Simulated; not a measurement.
# The hydrogen on a lattice site H_O in HfO2 (P2_1/c) at charge −1, part 2 of 2

One charge state (−1) of a hydrogen on a lattice site in HfO2 (P2_1/c), run in a cell of 96 host atoms with 1 O taken out and 1 H put in.

Plane-wave PAW DFT, r2SCAN; relaxation and single points of a defect supercell at fixed charge in a uniform background.

So far: The starting structure; Relaxing the atoms, r2SCAN.

### Step 3. Single point on the relaxed structure

Level of this step: plane-wave PAW DFT, r2SCAN; single point of a charged defect supercell on the structure relaxed with r2SCAN; PAW set soft_1.

The relaxed structure is kept and the sampling changed to a 2×2×2 shifted mesh. This run also reports how far each state near the gap is spread.

The sampling is now a 2×2×2 shifted mesh.

Contents of qm1.point/input.yaml:

```yaml
crystal:
  checkpoint: "../qm1.relax.run"
  host: checkpoint
total_charge: -1
basis:
  ecutwfc: 500
  xc_grid: 2
hamiltonian:
  xc: r2scan
  pseudopotentials: { kind: paw, paw: { folder: soft_1 } }
kpoints:
  mp_grid: { grid: [2, 2, 2], shift: [0.5, 0.5, 0.5] }
scf:
  occupations: { method: fermi_dirac, width: 0.01 }
  max_iter: 100
output:
  forces: true
  eigenvalues: true
  charged_corrections:
    epsilon: [[5.04, 0.0, 0.14], [0.0, 5.07, 0.0], [0.14, 0.0, 4.75]]
    static_epsilon: [[20.65, 0.0, 1.35], [0.0, 18.84, 0.0], [1.35, 0.0, 15.26]]
    defect_position: [0.534971, 0.583262, 0.422132]
  eigenstates: { localisation: true }
  populations: true
  band_densities: [{ bands: [v1, v1] }, { bands: [c1, c1] }]
  write_density: true
  write_potential: true
  volumetric_format: npy
checkpoint:
  read: "../qm1.relax.run"
  write: "../qm1.point.run"
  compress: false
  write_wavefunctions: false
  write_every: 100000
```

Command:

```
dft run input.yaml --threads 5 --pin off --max-ram 37683MiB --backend cuda --events-out ev --progress --plain --runs-dir out
```

Numbers of over 12 decimals in the logs are rounded to 6 here.

Output:

```text
[...]
crystal.checkpoint: the structure is that of <dir>, a `relax` run, at its step 10: its result, under r2scan at a charge of -1 e; 96 atoms read, 0 with a starting moment; crystal.structure_sha256 for this input is
[...]
GPU FFT provider: cuFFT
GPU libraries: cuBLAS 13.8.2, cuFFT 12.4.0, cuSOLVER 12.3.4
Crystal: 96 atoms, lattice volume = 1107.655 Å³
Basis set: ecut = 500 eV, 28081 PW (Γ), exchange–correlation on 150×160×160 points (8 copies of the dense FFT grid, shifted against one another)
Bands: 728, of which v1, the nominal top of the filled ones, is band 606 counted from 1 (605 counted from 0)
Symmetry: 1 space group operations
[...]
k-points: 4 of 8 (time reversal used)
[...]
Stability of the state it starts from, as read at its close in the unpolarized treatment: not read negative (Ritz values of 1 − χ₀K, real part plus size of imaginary part, from 1.1 to 1.4, by its mixing steps under no symmetry)
[...]
GPU buffer pool allocated for 480000 grid points (all kernels)
[...]
SCF iter   6: F=-539495.638448 eV  HF=-539495.638448 eV  |F-HF|=3.03e-9  |Δ(HF+E_count)|=   1.06e-8  Δρ=1.13e-6  dr2=1.41e-8  dr2_τ=1.75e-9  ethr=8.25e-12  ⟨swp⟩=10.0  Hψ=25900  notcnv=0
SCF 1 converged in 6 iterations: F = -539495.638448 eV  dr2 = 1.41e-8
[...]
SCF converged after 6 iterations
Free energy (F): -539495.638448 eV
[...]
Internal energy: -539495.638448 eV  (E = F + TS)
E sigma→0 (E₀):  -539495.638448 eV
Fermi energy:    16.890485 eV
[...]
--- Forces (eV/Å), atoms counted from 1 ---
  atom   1  Hf     0.01709474     0.00561153    -0.00184366
  atom   2  Hf     0.01414960     0.00649159    -0.00654472
  [... 8 atoms left out ...]
  atom  11  O     -0.01164166    -0.00839244    -0.00189301
  [... 10 atoms left out ...]
  atom  22  O      0.00706398    -0.00071422    -0.00224433
  [... 12 atoms left out ...]
  atom  35  O     -0.00856776     0.00363397    -0.00312926
  [... 37 atoms left out ...]
  atom  73  Hf     0.01439446     0.00126986     0.00603605
  [... 7 atoms left out ...]
  atom  81  O     -0.00076308    -0.00003407     0.00042234
  [... 2 atoms left out ...]
  atom  84  H     -0.00965916     0.01005348     0.00991448
  [... 3 atoms left out ...]
  atom  88  Hf    -0.00484376    -0.00566935    -0.00128831
  [... 2 atoms left out ...]
  atom  91  O      0.00499419    -0.00374561    -0.00503154
  [... 1 atom left out ...]
  atom  93  O     -0.00219596     0.00647126     0.00474079
  [... 3 atoms left out ...]
  max |Σ_I F_I| component: 2.77e-3 eV/Å
[...]
F Makov-Payne    = n/a  (the rows are of the electrons' constant alone; dft place-levels tells what screens the charge)
[...]
--- Band table (eV) ---
[...]
[... further k-points left out ...]
--- Löwdin populations: 96 sites ---
  site symbol       q [e]
     0     Hf     24.5054
     1     Hf     24.6206
  [... 8 atoms left out ...]
    10      O      6.6790
  [... 10 atoms left out ...]
    21      O      6.6713
  [... 12 atoms left out ...]
    34      O      6.6793
  [... 37 atoms left out ...]
    72     Hf     24.8349
  [... 7 atoms left out ...]
    80      O      6.6576
  [... 2 atoms left out ...]
    83      H      1.2595
  [... 3 atoms left out ...]
    87     Hf     24.6731
  [... 2 atoms left out ...]
    90      O      6.6840
  [... 1 atom left out ...]
    92      O      6.6830
  [... 3 atoms left out ...]
  spilling = 0.002732 (of n_electrons = 1212.000000)
--- Band densities, each state counted as filled ---
  window                                       electrons  max residual (eV)  cut levels
  bands: [v1, v1]                               2.000000             1.5e-9           0
  bands: [c1, c1]                               2.000000             5.9e-5           0
```

It took 26 s on 1 × NVIDIA H100 80GB HBM3 with 5 threads of AMD EPYC 7R13 (Zen 3), shared host; peak memory 4 GiB.

In the SCF lines HF is the Harris–Foulkes energy and dr2 the Hartree energy of the density residual, in eV; the loop may stop once dr2 is under the threshold and the program's other checks hold. Hψ counts applications of the Hamiltonian.

Under r2SCAN at a 2×2×2 shifted mesh the largest force component on this structure is 0.02 eV/Å.

States next to the filling edge at the first k-point, on the run's own zero (eigenstates.tsv). The participation number counts the atoms that a state is spread over, of 96; bands count from 0.

| spin | band | energy (eV) | occupation | participation | largest share on | share |
| --- | --- | --- | --- | --- | --- | --- |
| both | 600 | 12.093 | 2.00 | 43.2 | O93 | 0.05 |
| both | 601 | 12.155 | 2.00 | 60.1 | O35 | 0.03 |
| both | 602 | 12.210 | 2.00 | 32.4 | O59 | 0.06 |
| both | 603 | 12.335 | 2.00 | 18.9 | O47 | 0.08 |
| both | 604 | 12.457 | 2.00 | 19.0 | O36 | 0.08 |
| both | 605 | 16.539 | 2.00 | 12.8 | Hf73 | 0.19 |
| both | 606 | 17.289 | 0.00 | 65.9 | Hf2 | 0.03 |
| both | 607 | 17.375 | 0.00 | 61.0 | Hf2 | 0.05 |
| both | 608 | 17.436 | 0.00 | 50.2 | Hf2 | 0.08 |
| both | 609 | 17.592 | 0.00 | 45.4 | Hf2 | 0.06 |
| both | 610 | 17.628 | 0.00 | 50.3 | Hf2 | 0.07 |

Under r2SCAN at the first k-point of a 2×2×2 shifted mesh, the highest filled state is spread over 13 of 96 atoms, and the lowest empty one, 0.75 eV above it, is spread over 66 of 96 atoms.

Valence electrons by atom (Löwdin), nearest atoms first, with the excess over far atoms of the same element, which can also hold differences between inequivalent host sites (the log counts sites from 0):

| atom | distance from the centre (Å) | electrons | excess |
| --- | --- | --- | --- |
| H84 | 0.50 | 1.260 | - |
| Hf73 | 1.98 | 24.835 | 0.327 |
| Hf2 | 2.05 | 24.621 | 0.113 |
| Hf88 | 2.12 | 24.673 | 0.165 |
| O22 | 2.48 | 6.671 | -0.033 |
| O91 | 2.55 | 6.684 | -0.020 |
| O81 | 2.80 | 6.658 | -0.047 |
| O35 | 2.81 | 6.679 | -0.025 |

Smooth density of the highest filled band in the ab plane at fractional z = 0.422, through the centre, with atoms of Hf and O and H within 0.45 Å of it.

Values in units of 1e-2 Å⁻³, 13 rows by 16 columns, each cell a mean:
```
0.0 0.0 0.0 0.0 0.1 0.3 0.1 0.0 0.0 0.0 0.0 0.1 0.1 0.0 0.0 0.0
0.0 0.0 0.0 0.0 0.0 0.2 0.2 0.0 0.0 0.1 0.2 0.1 0.2 0.1 0.0 0.0
0.0 0.0 0.0 0.0 0.0 0.0 0.0 0.1 0.4 0.4 0.8 0.2 0.1 0.1 0.0 0.0
0.1 0.2 0.2 0.0 0.0 0.0 0.1 0.8 3.0 6.6 3.5 0.8 0.3 0.1 0.0 0.0
0.2 0.2 0.0 0.0 0.0 0.1 0.6 1.4 2.2 1.2 2.1 1.0 0.1 0.2 0.2 0.0
0.4 0.1 0.0 0.1 0.2 0.9 1.7 0.4 1.0 3.7 6.6 4.7 1.2 1.0 0.8 0.1
0.1 0.0 0.0 0.2 2.1 1.7 0.9 2.4 2.9 4.2 4.9 4.4 2.8 1.5 4.4 2.4
0.1 0.0 0.0 0.0 0.3 0.5 0.5 0.7 0.8 0.8 0.5 0.4 0.3 1.1 1.6 1.2
0.0 0.0 0.0 0.0 0.0 0.2 0.1 0.0 0.0 0.0 0.2 0.3 0.1 0.1 0.0 0.0
0.0 0.0 0.0 0.0 0.0 0.0 0.0 0.0 0.0 0.0 0.0 0.1 0.1 0.0 0.0 0.0
0.0 0.0 0.0 0.0 0.0 0.0 0.0 0.0 0.0 0.0 0.1 0.1 0.0 0.0 0.0 0.0
0.1 0.0 0.0 0.0 0.0 0.0 0.1 0.1 0.2 0.1 0.1 0.1 0.0 0.0 0.0 0.0
0.0 0.0 0.0 0.0 0.1 0.2 0.2 0.0 0.1 0.1 0.0 0.0 0.0 0.0 0.1 0.0
```
Columns run along a (10.2 Å), rows up along b (10.4 Å). Atoms in or near the plane, at fractional coordinates: Hf at (0.36, 0.48), O at (0.03, 0.08), Hf at (0.36, 0.98), O at (0.03, 0.59), Hf at (0.85, 0.48), O at (0.53, 0.08), Hf at (0.86, 0.98), H at (0.52, 0.62).

Smooth density of the lowest empty band in the ab plane at fractional z = 0.422, through the centre, with atoms of Hf and O and H within 0.45 Å of it.

Values in units of 1e-2 Å⁻³, 13 rows by 16 columns, each cell a mean:
```
0.1 0.0 0.0 0.1 0.3 0.4 0.5 0.5 0.1 0.0 0.0 0.1 0.4 0.4 0.4 0.5
0.0 0.0 0.0 0.0 0.1 0.4 0.2 0.0 0.0 0.0 0.0 0.0 0.1 0.4 0.3 0.0
0.0 0.1 0.2 0.1 0.1 0.1 0.1 0.0 0.0 0.1 0.1 0.1 0.1 0.1 0.1 0.0
0.1 0.6 0.3 0.1 0.1 0.1 0.1 0.0 0.1 0.6 0.7 0.2 0.2 0.1 0.0 0.0
0.1 0.1 0.1 0.2 0.0 0.2 0.5 0.3 0.1 0.3 0.3 0.1 0.1 0.1 0.1 0.0
0.2 0.1 0.1 0.2 0.2 0.7 2.0 0.4 0.1 0.1 0.1 0.0 0.1 0.4 0.5 0.1
0.1 0.0 0.0 0.2 1.2 1.2 1.3 1.1 0.3 0.2 0.1 0.1 0.4 0.3 0.3 0.2
0.0 0.0 0.0 0.0 0.2 1.4 0.9 0.6 0.2 0.1 0.0 0.0 0.1 0.4 0.2 0.1
0.0 0.1 0.2 0.2 0.1 0.7 0.4 0.0 0.0 0.1 0.3 0.1 0.1 0.3 0.2 0.0
0.1 0.6 0.3 0.1 0.1 0.2 0.1 0.0 0.1 0.3 0.2 0.1 0.2 0.1 0.1 0.0
0.1 0.4 0.3 0.1 0.0 0.1 0.1 0.0 0.1 0.3 0.3 0.1 0.0 0.1 0.1 0.0
0.1 0.0 0.1 0.2 0.1 0.2 0.3 0.1 0.1 0.0 0.2 0.2 0.0 0.2 0.3 0.1
0.1 0.1 0.1 0.1 0.3 0.3 0.5 0.1 0.1 0.1 0.1 0.2 0.3 0.4 0.5 0.1
```
Columns run along a (10.2 Å), rows up along b (10.4 Å). Atoms in or near the plane, at fractional coordinates: Hf at (0.36, 0.48), O at (0.03, 0.08), Hf at (0.36, 0.98), O at (0.03, 0.59), Hf at (0.85, 0.48), O at (0.53, 0.08), Hf at (0.86, 0.98), H at (0.52, 0.62).

Valence density in the ab plane at fractional z = 0.422, through the centre, with atoms of Hf and O and H within 0.45 Å of it. It is the smooth field of the valence electrons, not physical close to the nuclei.

Ten steps, logarithmic in the rise over the least value, from '0' (0 e/Å³) to '9' (28 e/Å³), each cell a mean:
```
00000001379962100000002599841
00000122247641000001122367521
00001232212211100002332122211
10001232100011110012332100011
10012221000001100012211000001
00134320000000000233210000000
00245421000000001344310000000
12223221100000111233211100000
45321112110001222111111100012
66521011111111221100111111124
56420001124321111000011244323
33210000268852000000002588622
00000001379962000000012699631
00000122246641000001112366410
00001233212211100001222121111
10001232100011110012322100011
10012221000001110112221000001
00134320000000001234210000000
00245421000000001245310000000
12223211100000112233211100000
44421112110001344311112100012
66531011111012566410111110014
56420000124322465310001234323
33210000268852233100001478632
```
Columns run along a (10.2 Å), rows up along b (10.4 Å). Atoms in or near the plane, at fractional coordinates: Hf at (0.36, 0.48), O at (0.03, 0.08), Hf at (0.36, 0.98), O at (0.03, 0.59), Hf at (0.85, 0.48), O at (0.53, 0.08), Hf at (0.86, 0.98), H at (0.52, 0.62).

### Step 4. Results

```yaml
charge: −1
total_moment: none, the run has no spin polarisation
energy_gained_in_the_first_finished_relaxation_of_this_state_as_set_up: 2.71 eV, from the randomly displaced start
largest_displacement_from_the_ideal_sites: 0.49 Å
neighbours_of_h84: Hf 2.02, Hf 2.13, Hf 2.15, O 2.47, O 2.52, O 2.57 Å
correction_by_place_levels_image_charge_and_alignment_r2scan: 0.12 eV
move_of_h84_off_its_site: 0.49 Å
highest_filled_state_at_the_first_k_point: spread over 13 of 96 atoms
lowest_empty_state_at_the_first_k_point: 0.75 eV above it, spread over 66 of 96 atoms
```

In words: At charge −1 the cell relaxes by 2.71 eV from its start (a figure that depends in part on that start) in its first finished relaxation; after the last one (r2SCAN) atoms stand up to 0.49 Å from the ideal sites; at the first k-point the highest filled state is spread over 13 of 96 atoms and the lowest empty one lies 0.75 eV above it. place-levels (r2SCAN) holds charge −1 at 0 μB (lowest) and 2 μB (0.21 eV over the lowest), and puts (0/−1) at 4.56 eV above the valence top, with a gap of 4.60 eV. The energy fell by 2.711 eV from the randomly displaced start; against the sites as typed, H84 ends farthest off, by 0.49 Å, once the mean shift is taken out. Against a neutral run at the same places, place-levels reads the difference in charge as narrow (1.44 Å where it is widest against the cell, wide from 1.81 Å); the carrier so read can be that of either run. Keep in mind: r2SCAN makes the gap too small and tends to spread out bound carriers; spin–orbit coupling, which can matter with heavy atoms, is left out.

[Logs are printed without paths, hosts, clocks, repeated set-up lines and the standing remarks that a program may print on its own settings, such as how far it seeks lower states.]

[Hosts, paths, dates, database ids (printed as entryN), source tags and the programs' standing remarks are cut or masked in the printed files.]

[A defect's name tells the site on which it was built; relaxed atoms can leave that site.]

[For some hosts the program warned that the k-mesh of the response run may be too coarse for force constants and the static dielectric constant; such warnings are not shown here.]
